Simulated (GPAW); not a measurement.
# Angle-resolved view of bilayer T-SnS2, part 2 of 5

How far below the vacuum do the levels of bilayer T-SnS2 lie, and where along the normal do they sit? Spin–orbit coupling is left out of the bands unless a step names it.

GPAW 26.7.0; DFT, PBEsol, PAW datasets of GPAW, plane waves, scalar-relativistic.

So far, gap on the k-mesh (eV): step 2 (the crystal that the slab is cut from) 1.34.

**3. Relaxing the atoms**

System of this step: SnS2. The cell holds 6 atoms: 4 S and 2 Sn. Cell: a = 3.676 Å, b = 3.676 Å, c = 24.092 Å, α = 90.0°, β = 90.0°, γ = 120.0°. It derives from SnS2. How the cell was made: sheets cut from a layered crystal; 2 sheets. Regions: L1, 1 atom (1 S); L2, 1 atom (1 Sn); L3, 1 atom (1 S); rest, 3 atoms (2 S and 1 Sn). Vacuum lies along c.

The cut or typed positions aren't at rest, and spectra shift with geometry, so the relaxation comes first.

File run.py:

```python
import json
import numpy as np
from ase import Atoms
from ase.parallel import paropen
from gpaw import GPAW, PW, FermiDirac, Mixer, MixerDif, setup_paths
from ase.constraints import FixAtoms
from ase.optimize import BFGS
from ase.filters import FrechetCellFilter

setup_paths.insert(0, '.')
atoms = Atoms(['S', 'Sn', 'S', 'S', 'Sn', 'S'],
              cell=[[3.675847, 0.0, 0.0], [-1.837923, 3.183377, 0.0], [0.0, 0.0, 24.091539]],
              scaled_positions=[[0.333333, 0.666667, 0.688687], [0.666667, 0.333333, 0.62805], [0.0, 0.0, 0.567397], [0.666667, 0.333333, 0.432603], [0.333333, 0.666667, 0.371965], [0.0, 0.0, 0.311313]],
              pbc=(True, True, True))
params = dict(mode=PW(420),
              xc='PBEsol',
              kpts={'size': (6, 6, 1), 'gamma': True},
              occupations=FermiDirac(0.02),
              nbands=-8,
              maxiter=200,
              txt='gs.txt',
              mixer=Mixer(0.05, 8, 80))
atoms.calc = calc = GPAW(**params)
opt = BFGS(FrechetCellFilter(atoms, mask=[1, 1, 0, 0, 0, 1]), trajectory='relax.traj', logfile='relax.log')
done = opt.run(fmax=0.03, steps=45)
atoms.get_potential_energy()
ef = calc.get_fermi_level()
nk, ns = len(calc.get_ibz_k_points()), calc.get_number_of_spins()
out = dict(free=atoms.get_potential_energy(force_consistent=True), ef=ef, nel=calc.get_number_of_electrons(), cell=atoms.cell[:], frac=atoms.get_scaled_positions(wrap=False),
           eig=[[calc.get_eigenvalues(k, s) for k in range(nk)] for s in range(ns)], forces=atoms.get_forces(apply_constraint=False), done=bool(done))
out['v'] = calc.get_electrostatic_potential().mean(axis=(0, 1))
with paropen('out.json', 'w') as f:
    json.dump(out, f, default=lambda a: a.tolist())
```

Launch:

```sh
$ gpaw-setup -f PBEsol S > setup.log
$ gpaw-setup -f PBEsol Sn > setup.log
$ OMP_NUM_THREADS=1 mpirun -n 4 gpaw python run.py > run.log
```

Numbers of over 12 decimals in the logs are rounded to 6 here.

Output:

```text
__  _  _
 | _ |_)|_||  |
 |__||  | ||/\| - 26.7.0

units:  Angstrom and eV
cores:  4
OpenMP: True

Versions:

Paths:

Git-hashes:

OMP_NUM_THREADS: 1

Environment variables:
  GPAW_CPUPY:          False
  GPAW_DEBUG:          False
  GPAW_MPI_BACKEND:    cgpaw
  GPAW_MPI_OPTIONS:    None
  GPAW_NO_C_EXTENSION: False
  GPAW_NO_GPU_MPI:     False
  GPAW_TRACE:          False
  GPAW_USE_GPUS:       False

Input parameters:
  mode=PW(ecut=420.0),
  kpts=MonkhorstPack(size=(6, 6, 1), gamma=True),
  maxiter=200,
  mixer=Pulay(name='pulay', nmaxold=8, beta=0.05, weight=80, sigma=0.015, g_ss=None),
  nbands=-8,
  occupations=Occupations(name='fermi-dirac', width=0.02, fixmagmom=False),
  xc=XC(name='PBEsol')

Diagonalizing LCAO Hamiltonian
Converting LCAO to pw mode

        S

            Sn

       S

            S
        Sn

       S

Atoms  # Å, Bohr magnetons
|   | symbol |         x |        y |         z |    initial magnetic moments |
|---|--------|-----------|----------|-----------|-----------------------------|
| 0 |      S | -0.000002 | 2.122252 | 16.591530 | ( 0.0000,  0.0000,  0.0000) |
| 1 |     Sn |  1.837926 | 1.061125 | 15.130691 | ( 0.0000,  0.0000,  0.0000) |
| 2 |      S |  0.000000 | 0.000000 | 13.669467 | ( 0.0000,  0.0000,  0.0000) |
| 3 |      S |  1.837926 | 1.061125 | 10.422072 | ( 0.0000,  0.0000,  0.0000) |
| 4 |     Sn | -0.000002 | 2.122252 |  8.961209 | ( 0.0000,  0.0000,  0.0000) |
| 5 |      S |  0.000000 | 0.000000 |  7.500009 | ( 0.0000,  0.0000,  0.0000) |

Unit cell  # Å
| periodic |         x |        y |         z |   lengths |     angles |
|----------|-----------|----------|-----------|-----------|------------|
|      yes |  3.675847 | 0.000000 |  0.000000 |  3.675847 |  90.000000 |
|      yes | -1.837923 | 3.183377 |  0.000000 |  3.675847 |  90.000000 |
|      yes |  0.000000 | 0.000000 | 24.091539 | 24.091539 | 119.999992 |

Number of symmetries: 1
Symmetry operations  # r_c * U_cc + t_c -> r_c
|   | kind |            matrix            |
|---|------|------------------------------|
| 0 |  E   |  1, 0, 0,  0, 1, 0,  0, 0, 1 |

BZ-sampling:
  Number of BZ points: 36
  Number of IBZ points: 20

  Monkhorst-Pack size: [6, 6, 1]
  Monkhorst-Pack shift: [0.083333, 0.083333, 0.0]

K-points  # in reciprocal-cell coordinates
|     |                                coordinates |     weight |
|-----|--------------------------------------------|------------|
|   0 | (  0.00000000,   0.00000000,   0.00000000) | 0.02777778 |
|   1 | (  0.00000000,   0.16666667,   0.00000000) | 0.05555556 |
|   2 | (  0.00000000,   0.33333333,   0.00000000) | 0.05555556 |
|   3 | (  0.00000000,   0.50000000,   0.00000000) | 0.02777778 |
|   4 | (  0.16666667,  -0.33333333,   0.00000000) | 0.05555556 |
|   5 | (  0.16666667,  -0.16666667,   0.00000000) | 0.05555556 |
|   6 | (  0.16666667,   0.00000000,   0.00000000) | 0.05555556 |
|   7 | (  0.16666667,   0.16666667,   0.00000000) | 0.05555556 |
|   8 | (  0.16666667,   0.33333333,   0.00000000) | 0.05555556 |
|   9 | (  0.16666667,   0.50000000,   0.00000000) | 0.05555556 |
| ... |                                            |            |
|  19 | (  0.50000000,   0.50000000,   0.00000000) | 0.02777778 |

Plane wave coefficients: 5580
Cutoff: 420.0 eV

Spin-components: 1 (collinear spins)
Bands:           34
Projectors:      32
Spin-degeneracy: 2
Datatype:        complex128

  Storage: CPU
  Wave functions: 60_024_960 bytes (15_006_240 per core)
  Projectors: 45_901_440 bytes (11_475_360 per core)

Parallelization:
  kpt:    4
  domain: 1
  band:   1

Density:
  Valence electrons: 52.0
  Components: 1
  Grid points: [ 18  18 120]
  Charge: 0.0  # |e|

Potential:
  Grid points: [ 18  18 120]

species:
  S:
    name:    Sulfur
    Z:       16.0
    valence: 6
    core:    10
    charge:  0.0  # [|e|]
    compensation charges:
      type: gauss
      rc: 0.24  # [Å]
      lmax: 2
    cutoffs:
      filter: 1.77  # [Å]
      core: 1.66  # [Å]
    projectors
    | kind |    occ | energy [eV] | rcut [Å] |
    |------|--------|-------------|----------|
    |   3s |  2.000 |     -17.192 |    0.974 |
    |   3p |  4.000 |      -6.978 |    0.979 |
    |    s |        |      10.020 |    0.974 |
    |    p |        |      20.234 |    0.979 |
    |    d |        |       0.000 |    0.900 |

    Using partial waves for S as LCAO basis

  Sn:
    name:    Tin
    Z:       50.0
    valence: 14
    core:    36
    charge:  0.0  # [|e|]
    compensation charges:
      type: gauss
      rc: 0.38  # [Å]
      lmax: 2
    cutoffs:
      filter: 2.23  # [Å]
      core: 2.35  # [Å]
    projectors
    | kind |    occ | energy [eV] | rcut [Å] |
    |------|--------|-------------|----------|
    |   5s |  2.000 |     -10.584 |    1.201 |
    |   5p |  2.000 |      -3.711 |    1.270 |
    |   4d | 10.000 |     -25.798 |    1.185 |
    |    s |        |      16.628 |    1.201 |
    |    p |        |      23.501 |    1.270 |
    |    d |        |       1.413 |    1.185 |

    Using partial waves for Sn as LCAO basis

Reference energy: -379232.604010  # eV

eigensolver:
  PPCG
  Converge bands: occupied
  niter=2

density mixing:
  Pulay-Mixer
  Linear mixing parameters: 0.05
  Old densities: 8
  Fourier metric: weight=80, sigma=0.015

occupation numbers:
  Fermi-Dirac:
    width: 0.0200  # eV

poisson solver:
  ecut: 3360.0  # eV

xc functional:
  name: PBEsol with 2 nearest neighbor stencil

Initialization done in: 3.208 s

convergence criteria:
- Maximum [total energy] change in last 3 cyles: 0.0005 eV / valence electron
- Maximum integral of absolute [dens]ity change: 0.0001 electrons / valence electron
- Maximum integral of absolute [eigenst]ate change: 4e-08 eV^2 / valence electron
maximum number of iterations: 200

SCF iterations
|iter     |     time |      energy | eigst |  dens |
|---------|----------|-------------|-------|-------|
|iter:   1|       0s |  -29.533213 | +0.17 |       |
|iter:   2|       2s |  -29.399621 | -1.47 | -1.15 |
|iter:   3|       3s |  -28.867602 | -1.97 | -1.21 |
|iter:   4|       4s |  -28.758659 | -1.86 | -1.39 |
|iter:   5|       5s |  -28.696494 | -2.47 | -1.62 |
|iter:   6|       6s |  -28.731851 | -2.42 | -1.85 |
|iter:   7|       7s |  -28.690179 | -2.76 | -1.96 |
|iter:   8|       8s |  -28.690166 | -4.21 | -2.90 |
|iter:   9|       9s |  -28.690015c| -4.79 | -2.98 |
|iter:  10|      10s |  -28.690030c| -5.36 | -3.12 |
|iter:  11|      11s |  -28.690016c| -5.63 | -3.51 |
|iter:  12|      12s |  -28.690017c| -6.60 | -3.80 |
|iter:  13|      13s |  -28.690021c| -6.93 | -3.96 |
[...]
|        ... |               |           |
[...]
Gap: 1.419 eV
Transition (v -> c):
  (s=0, k=5, n=25, [0.17, -0.17, 0.00]) -> (s=0, k=3, n=26, [0.00, 0.50, 0.00])
Direct/indirect transitions are different
Direct gap: 1.690 eV
Transition at: (s=0, k=3, n=25, [0.00, 0.50, 0.00])

Stress tensor  # eV/Ang^3
|         x |         y |         z |
|-----------|-----------|-----------|
[...]
Stress computation time: 0.957  # s

Forces  # eV/Ang
|        x |        y |        z |
|----------|----------|----------|
[...]
| -0.00000 |  0.00000 | -0.04404 |  # Sn   4
|  0.00001 | -0.00000 |  0.02994 |  # S    5

Force computation time: 0.154  # s
Interpolating wave functions to new cell

         S

            Sn

       S

            S
         Sn

       S

Atoms  # Å, Bohr magnetons
|   | symbol |         x |         y |         z |    initial magnetic moments |
|---|--------|-----------|-----------|-----------|-----------------------------|
| 0 |      S | -0.000003 |  2.087069 | 16.612307 | ( 0.0000,  0.0000,  0.0000) |
| 1 |     Sn |  1.807457 |  1.043532 | 15.128920 | ( 0.0000,  0.0000,  0.0000) |
| 2 |      S | -0.000000 |  0.000000 | 13.645663 | ( 0.0000,  0.0000,  0.0000) |
| 3 |      S |  1.807457 |  1.043532 | 10.446472 | ( 0.0000,  0.0000,  0.0000) |
| 4 |     Sn | -0.000003 |  2.087070 |  8.963051 | ( 0.0000,  0.0000,  0.0000) |
| 5 |      S |  0.000001 | -0.000000 |  7.478623 | ( 0.0000,  0.0000,  0.0000) |

Unit cell  # Å
| periodic |         x |         y |         z |   lengths |     angles |
|----------|-----------|-----------|-----------|-----------|------------|
|      yes |  3.614918 | -0.000006 |  0.000000 |  3.614918 |  90.000000 |
|      yes | -1.807464 |  3.130608 |  0.000000 |  3.614918 |  90.000000 |
|      yes |  0.000000 |  0.000000 | 24.091539 | 24.091539 | 120.000191 |

Number of symmetries: 1
Symmetry operations  # r_c * U_cc + t_c -> r_c
|   | kind |            matrix            |
|---|------|------------------------------|
| 0 |  E   |  1, 0, 0,  0, 1, 0,  0, 0, 1 |

BZ-sampling:
  Number of BZ points: 36
  Number of IBZ points: 20

  Monkhorst-Pack size: [6, 6, 1]
  Monkhorst-Pack shift: [0.083333, 0.083333, 0.0]

K-points  # in reciprocal-cell coordinates
|     |                                coordinates |     weight |
|-----|--------------------------------------------|------------|
[...]
|   3 | (  0.00000000,   0.50000000,   0.00000000) | 0.02777778 |
|   4 | (  0.16666667,  -0.33333333,   0.00000000) | 0.05555556 |
|   5 | (  0.16666667,  -0.16666667,   0.00000000) | 0.05555556 |
|   6 | (  0.16666667,   0.00000000,   0.00000000) | 0.05555556 |
|   7 | (  0.16666667,   0.16666667,   0.00000000) | 0.05555556 |
|   8 | (  0.16666667,   0.33333333,   0.00000000) | 0.05555556 |
|   9 | (  0.16666667,   0.50000000,   0.00000000) | 0.05555556 |
| ... |                                            |            |
|  19 | (  0.50000000,   0.50000000,   0.00000000) | 0.02777778 |

Plane wave coefficients: 5376
Cutoff: 420.0 eV

Spin-components: 1 (collinear spins)
Bands:           34
Projectors:      32
Spin-degeneracy: 2
Datatype:        complex128

  Storage: CPU
  Wave functions: 57_152_640 bytes (14_288_160 per core)
  Projectors: 43_704_960 bytes (10_926_240 per core)

Parallelization:
  kpt:    4
  domain: 1
  band:   1

Density:
  Valence electrons: 52.0
  Components: 1
  Grid points: [ 18  18 120]
  Charge: 0.0  # |e|

Potential:
  Grid points: [ 18  18 120]

species:
  S:
    name:    Sulfur
    Z:       16.0
    valence: 6
    core:    10
    charge:  0.0  # [|e|]
    compensation charges:
      type: gauss
      rc: 0.24  # [Å]
      lmax: 2
    cutoffs:
      filter: 1.77  # [Å]
      core: 1.66  # [Å]
    projectors
    | kind |    occ | energy [eV] | rcut [Å] |
    |------|--------|-------------|----------|
    |   3s |  2.000 |     -17.192 |    0.974 |
    |   3p |  4.000 |      -6.978 |    0.979 |
    |    s |        |      10.020 |    0.974 |
    |    p |        |      20.234 |    0.979 |
    |    d |        |       0.000 |    0.900 |

    Using partial waves for S as LCAO basis

  Sn:
    name:    Tin
    Z:       50.0
    valence: 14
    core:    36
    charge:  0.0  # [|e|]
    compensation charges:
      type: gauss
      rc: 0.38  # [Å]
      lmax: 2
    cutoffs:
      filter: 2.23  # [Å]
      core: 2.35  # [Å]
    projectors
    | kind |    occ | energy [eV] | rcut [Å] |
    |------|--------|-------------|----------|
    |   5s |  2.000 |     -10.584 |    1.201 |
    |   5p |  2.000 |      -3.711 |    1.270 |
    |   4d | 10.000 |     -25.798 |    1.185 |
    |    s |        |      16.628 |    1.201 |
    |    p |        |      23.501 |    1.270 |
    |    d |        |       1.413 |    1.185 |

    Using partial waves for Sn as LCAO basis

Reference energy: -379232.604010  # eV

eigensolver:
  PPCG
  Converge bands: occupied
  niter=2

density mixing:
  Pulay-Mixer
  Linear mixing parameters: 0.05
  Old densities: 8
  Fourier metric: weight=80, sigma=0.015

occupation numbers:
  Fermi-Dirac:
    width: 0.0200  # eV

poisson solver:
  ecut: 3360.0  # eV

xc functional:
  name: PBEsol with 2 nearest neighbor stencil

Initialization done in: 0.346 s

convergence criteria:
- Maximum [total energy] change in last 3 cyles: 0.0005 eV / valence electron
- Maximum integral of absolute [dens]ity change: 0.0001 electrons / valence electron
- Maximum integral of absolute [eigenst]ate change: 4e-08 eV^2 / valence electron
maximum number of iterations: 200

SCF iterations
|iter     |     time |      energy | eigst |  dens |
|---------|----------|-------------|-------|-------|
|iter:   1|      81s |  -28.685365 | -3.47 |       |
|iter:   2|      82s |  -28.685324 | -5.16 | -3.02 |
|iter:   3|      83s |  -28.685277c| -4.75 | -3.07 |
|iter:   4|      84s |  -28.685308c| -5.92 | -3.35 |
|iter:   5|      85s |  -28.685382c| -6.05 | -3.44 |
|iter:   6|      86s |  -28.685454c| -6.20 | -3.66 |
|iter:   7|      87s |  -28.685459c| -7.60c| -3.94 |
|iter:   8|      88s |  -28.685489c| -7.90c| -3.96 |
|iter:   9|      89s |  -28.685498c| -7.81c| -4.16c|

Converged in 9 steps
SCF loop duration: 8.430 s (0.937 s/step)
Energy contributions relative to reference atoms: (reference = -379232.604010)

Energy contributions:
  Kinetic:          43.028298
  Coulomb:         -39.332986
  Zero:              0.096664
  External:          0.000000
  Xc:              -32.477474
  Entropy:          -0.000000
  Spinorbit:         0.000000
  ----------------------------
  Free energy:     -28.685498
  Extrapolated:    -28.685498

dipole moment: (0.001968, -0.001131, 0.000621)  # |e|*Ang

Fermi level: -0.410
Eigenvalues  # (at kpt = [0.000, 0.000, 0.000])
| band index |      eig [eV] | occ [0-2] |
|------------|---------------|-----------|
[...]
|        ... |               |           |
[...]
|         29 |         2.685 |     0.000 |
|         30 |         4.296 |     0.000 |
|         31 |         4.296 |     0.000 |
|         32 |         4.336 |     0.000 |
|         33 |         4.336 |     0.000 |

Gap: 1.420 eV
Transition (v -> c):
  (s=0, k=5, n=25, [0.17, -0.17, 0.00]) -> (s=0, k=3, n=26, [0.00, 0.50, 0.00])
Direct/indirect transitions are different
Direct gap: 1.690 eV
Transition at: (s=0, k=3, n=25, [0.00, 0.50, 0.00])

Stress tensor  # eV/Ang^3
|         x |         y |         z |
|-----------|-----------|-----------|
| -0.000003 | -0.000000 | -0.000000 |
| -0.000000 | -0.000003 |  0.000000 |
| -0.000000 |  0.000000 |  0.004565 |

Stress computation time: 0.947  # s

Forces  # eV/Ang
|        x |        y |        z |
|----------|----------|----------|
| -0.00000 |  0.00000 | -0.01659 |  # S    0
|  0.00000 | -0.00000 |  0.01080 |  # Sn   1
| -0.00000 |  0.00000 | -0.00735 |  # S    2
|  0.00000 | -0.00000 |  0.00989 |  # S    3
| -0.00000 |  0.00000 | -0.01519 |  # Sn   4
|  0.00000 | -0.00000 |  0.02014 |  # S    5

Force computation time: 0.124  # s
```

Wall time 96 s (4 MPI ranks of Intel Xeon 6975P-C (Granite Rapids), shared host).

The steps of the relaxation:

```
step  energy less that of the first step (eV)  largest force (eV/Å)  volume (Å³)
   1                                   0.0000                0.0231       281.91
   2                                  -0.0019                0.0252       281.42
   3                                   0.0013                0.1913       274.35
   4                                   0.0025                0.1628       273.96
   5                                   0.0036                0.0532       272.89
   6                                   0.0046                0.0440       272.59
   7                                   0.0045                0.0201       272.64
```

```csv
cell as run,before,after,change
a (Å),3.676,3.615,-1.7 %
b (Å),3.676,3.615,-1.7 %
```

The atoms that moved most (Å, along periodic axes as changes of fractional coordinates times the final cell, across vacuum about the mean position):

```csv
atom,dx,dy,dz,length
S4,0.000,0.000,0.024,0.024
S3,0.000,0.000,-0.024,0.024
S6,0.000,0.000,-0.021,0.021
S1,0.000,0.000,0.021,0.021
```

The relaxed structure:

```xyz
6
Lattice="3.6149 0.0000 0.0000 -1.8075 3.1306 0.0000 0.0000 0.0000 24.0915" Properties=species:S:1:pos:R:3
S     0.0000    2.0871   16.6123
Sn    1.8075    1.0435   15.1289
S     0.0000    0.0000   13.6457
S     1.8075    1.0435   10.4465
Sn    0.0000    2.0871    8.9631
S     0.0000    0.0000    7.4786
```

This step gave:

* free energy: -28.69 eV
* Fermi energy: -0.4095 eV
* gap on the k-mesh: 1.420 eV
* ionisation potential, upper face: 6.665 eV
* upper vacuum level less the lowest empty level (Kohn–Sham affinity): 5.245 eV
* ionisation potential, lower face: 6.665 eV

The cell shrank by 1.7 % in its periodic edges. The energy rose by 0.005 eV over the steps, and the largest move was 0.02 Å (S4).

(Part 2 of 5 ends here.)

[Logs are printed without paths, hosts, clocks, repeated set-up lines and the standing remarks that a program may print on its own settings, such as how far it seeks lower states.]

[Hosts, paths, dates, database ids (printed as entryN), source tags and the programs' standing remarks are cut or masked in the printed files.]

[Maps of the electrostatic potential energy from the unnamed code leave out the sawtooth potential of an applied field or a dipole correction, so their vacuum need not be flat; work functions include it.]
